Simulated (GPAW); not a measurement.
# Cost against accuracy in the optics of BP, part 2 of 2

How far do the settings move the optical read-outs of BP?

GPAW 26.7.0; DFT, PBE, plane-wave PAW (GPAW data sets), scalar-relativistic, RPA, optical limit.

So far, electronic dielectric constant ε∞, mean over x, y and z (by symmetry where fewer were run): step 2 (dielectric function, RPA) 8.94.

## Step 6: Scissors of 1.6 eV

Contents of df.py:

```python
from gpaw.response.df import DielectricFunction

df = DielectricFunction('full.gpw', frequencies={'type': 'nonlinear', 'domega0': 0.03, 'omega2': 8},
                        ecut=50,
                        eta=0.15,
                        nbands=18,
                        eshift=1.6,
                        txt='df.txt')
for direction in ['x']:
    df.get_dielectric_function(xc='RPA', direction=direction, filename=f'df_{direction}.csv')
```

Started as:

```
OMP_NUM_THREADS=1 python df.py
```

Numbers of over 12 decimals in the logs are rounded to 6 here.

The program printed:

```text
Using integrator: PointIntegrator
NonLinearFrequencyDescriptor(from 0.000 to 46.898 eV, 457 points)
Nonperiodic BCs:  [False False False]
Using integrator: PointIntegrator
NonLinearFrequencyDescriptor(from 0.000 to 46.898 eV, 457 points)
Nonperiodic BCs:  [False False False]

Calculating chi0 body with:
    Ground state adapter containing:
    Number of spins: 1
    Number of kpoints: 2197
    Number of irreducible kpoints: 84
    Number of completely occupied states: 4
    Number of partially occupied states: 4

    Linear response parametrization:
    q_c: [0.0, 0.0, 0.0]
[...]
Calculating chi0 optical extensions with:
    Ground state adapter containing:
    Number of spins: 1
    Number of kpoints: 2197
    Number of irreducible kpoints: 84
    Number of completely occupied states: 4
    Number of partially occupied states: 4

    Linear response parametrization:
    Number of frequency points: 457
    Planewave cutoff: 50.0
    Number of bands: 18
    Number of planewaves: 15
    Broadening (eta): 0.15
Integrating chi0 head and wings.

Symmetries of q_c:
    Direct symmetries (Uq -> q): 24
    Indirect symmetries (TUq -> q): 24
In total 48 allowed symmetries.

84 groups of equivalent kpoints. 96.176604% reduction.

Integral kind: spectral function wings
```

It took 2.8 s on 1 thread of Intel Xeon 6975P-C (Granite Rapids), shared host; peak memory 0.2 GiB.

Numbers from this step:

```
electronic dielectric constant ε∞, mean over x, y and z (by symmetry where fewer were run) : 7.330
main peak of Im epsilon, first axis                                                        : 7.361 eV
```

The Im ε has structure finer than the step of the table below, so its rows give means over 0.5 eV, whole bins alone (the curve runs from 0 to 14.0 eV). Peaks (eV: height): base run 5.77: 30.0, 6.60: 23.8; scissors of 1.6 eV 7.38: 29.9, 8.21: 23.9.

The runs together. Table of Im ε by photon energy; means over each step:

| photon energy (eV) | base run | scissors of 1.6 eV |
| --- | --- | --- |
| 0.5 | 0.0351 | 0.0162 |
| 1.0 | 0.0743 | 0.0334 |
| 1.5 | 0.123 | 0.0528 |
| 2.0 | 0.193 | 0.0760 |
| 2.5 | 0.311 | 0.105 |
| 3.0 | 0.615 | 0.145 |
| 3.5 | 2.14 | 0.204 |
| 4.0 | 4.80 | 0.305 |
| 4.5 | 7.29 | 0.536 |
| 5.0 | 10.7 | 1.63 |
| 5.5 | 22.3 | 4.53 |
| 6.0 | 22.1 | 6.46 |
| 6.5 | 21.0 | 9.91 |
| 7.0 | 14.5 | 19.3 |
| 7.5 | 8.33 | 24.5 |
| 8.0 | 5.52 | 20.0 |
| 8.5 | 5.34 | 16.6 |
| 9.0 | 6.04 | 9.57 |
| 9.5 | 4.68 | 5.78 |
| 10.0 | 3.14 | 5.17 |
| 10.5 | 2.03 | 6.22 |
| 11.0 | 2.14 | 4.96 |
| 11.5 | 2.21 | 3.47 |
| 12.0 | 2.20 | 2.22 |
| 12.5 | 1.59 | 2.08 |
| 13.0 | 1.28 | 2.21 |
| 13.5 | 1.15 | 2.24 |

ε∞ goes from 8.94 to 7.33 and the main peak goes from 5.76 to 7.36 eV, at about the same cost.

## Step 7: Scissors of 2 eV

Changes to df.py since step 6:

```diff
@@ -6,3 +6,3 @@
                         nbands=18,
-                        eshift=1.6,
+                        eshift=2.0,
                         txt='df.txt')
```

Started as:

```
OMP_NUM_THREADS=1 python df.py
```

The program printed:

```text
Using integrator: PointIntegrator
NonLinearFrequencyDescriptor(from 0.000 to 46.898 eV, 457 points)
Nonperiodic BCs:  [False False False]
Using integrator: PointIntegrator
NonLinearFrequencyDescriptor(from 0.000 to 46.898 eV, 457 points)
Nonperiodic BCs:  [False False False]

Calculating chi0 body with:
    Ground state adapter containing:
    Number of spins: 1
    Number of kpoints: 2197
    Number of irreducible kpoints: 84
    Number of completely occupied states: 4
    Number of partially occupied states: 4

    Linear response parametrization:
    q_c: [0.0, 0.0, 0.0]
[...]
Calculating chi0 optical extensions with:
    Ground state adapter containing:
    Number of spins: 1
    Number of kpoints: 2197
    Number of irreducible kpoints: 84
    Number of completely occupied states: 4
    Number of partially occupied states: 4

    Linear response parametrization:
    Number of frequency points: 457
    Planewave cutoff: 50.0
    Number of bands: 18
    Number of planewaves: 15
    Broadening (eta): 0.15
Integrating chi0 head and wings.

Symmetries of q_c:
    Direct symmetries (Uq -> q): 24
    Indirect symmetries (TUq -> q): 24
In total 48 allowed symmetries.

84 groups of equivalent kpoints. 96.176604% reduction.

Integral kind: spectral function wings
```

It took 2.8 s on 1 thread; peak memory 0.2 GiB.

Read-outs, printed or worked out from the files:

- electronic dielectric constant ε∞, mean over x, y and z (by symmetry where fewer were run): 7.029
- main peak of Im epsilon, first axis: 7.760 eV

The Im ε has structure finer than the step of the table below, so its rows give means over 0.5 eV, whole bins alone (the curve runs from 0 to 14.0 eV). Peaks (eV: height): base run 5.77: 30.0, 6.60: 23.8; scissors of 2 eV 7.79: 29.8, 8.64: 23.8.

The runs together. Table of Im ε by photon energy; means over each step:

| photon energy (eV) | base run | scissors of 2 eV |
| --- | --- | --- |
| 0.5 | 0.0351 | 0.0138 |
| 1.0 | 0.0743 | 0.0284 |
| 1.5 | 0.123 | 0.0445 |
| 2.0 | 0.193 | 0.0634 |
| 2.5 | 0.311 | 0.0866 |
| 3.0 | 0.615 | 0.117 |
| 3.5 | 2.14 | 0.159 |
| 4.0 | 4.80 | 0.224 |
| 4.5 | 7.29 | 0.338 |
| 5.0 | 10.7 | 0.641 |
| 5.5 | 22.3 | 2.17 |
| 6.0 | 22.1 | 4.82 |
| 6.5 | 21.0 | 7.31 |
| 7.0 | 14.5 | 10.8 |
| 7.5 | 8.33 | 22.4 |
| 8.0 | 5.52 | 22.1 |
| 8.5 | 5.34 | 21.0 |
| 9.0 | 6.04 | 14.6 |
| 9.5 | 4.68 | 8.41 |
| 10.0 | 3.14 | 5.55 |
| 10.5 | 2.03 | 5.38 |
| 11.0 | 2.14 | 6.09 |
| 11.5 | 2.21 | 4.72 |
| 12.0 | 2.20 | 3.18 |
| 12.5 | 1.59 | 2.06 |
| 13.0 | 1.28 | 2.16 |
| 13.5 | 1.15 | 2.24 |

ε∞ goes from 8.94 to 7.03 and the main peak goes from 5.76 to 7.76 eV, at about the same cost.

## Step 8: The ladder

Times are for 1 thread of Intel Xeon 6975P-C (Granite Rapids), shared host. Results by setting:

| no. | run | electronic dielectric constant ε∞, mean over x, y and z (by symmetry where fewer were run) | main peak of Im epsilon, first axis (eV) | time | memory (GiB) |
| --- | --- | --- | --- | --- | --- |
| 1 | dielectric function, RPA | 8.938 | 5.762 | 2.8 s | 0.2 |
| 2 | scissors of 0.4 eV | 8.460 | 6.162 | 2.9 s | 0.2 |
| 3 | scissors of 0.8 eV | 8.037 | 6.560 | 2.9 s | 0.2 |
| 4 | scissors of 1.2 eV | 7.664 | 6.961 | 2.8 s | 0.2 |
| 5 | scissors of 1.6 eV | 7.330 | 7.361 | 2.8 s | 0.2 |
| 6 | scissors of 2 eV | 7.029 | 7.760 | 2.8 s | 0.2 |

## Step 9: Summary of results

```yaml
electronic_dielectric_constant_eps_infinity_mean_over_x_y_and_z_by_symmetry_where_fewer_were_run_rpa: 8.94
main_peak_of_im_epsilon_first_axis: 5.76 eV
```

ε∞ moves most in “scissors of 2 eV” (-21 %), “scissors of 1.6 eV” (-18 %) and “scissors of 1.2 eV” (-14 %). Local fields change the static value along x from 9.42 to 8.94 (-5 %). Across the runs of step 8 the electronic dielectric constant ε∞, mean over x, y and z (by symmetry where fewer were run) runs from 7.03 (scissors of 2 eV) to 8.94 (dielectric function, RPA). Excitons and phonon-assisted transitions are missing; PBE gaps are as a rule too small, which pulls the onset down and ε∞ up. The sum runs over mesh points, so small or evenly spaced maxima can still be ripples of the mesh.

[Machine, clock and banner lines and Python warnings are left out of the logs.]

[Logs are printed without paths, hosts, clocks, repeated set-up lines and the standing remarks that a program may print on its own settings, such as how far it seeks lower states.]

[Hosts, paths, dates, database ids (printed as entryN), source tags and the programs' standing remarks are cut or masked in the printed files.]
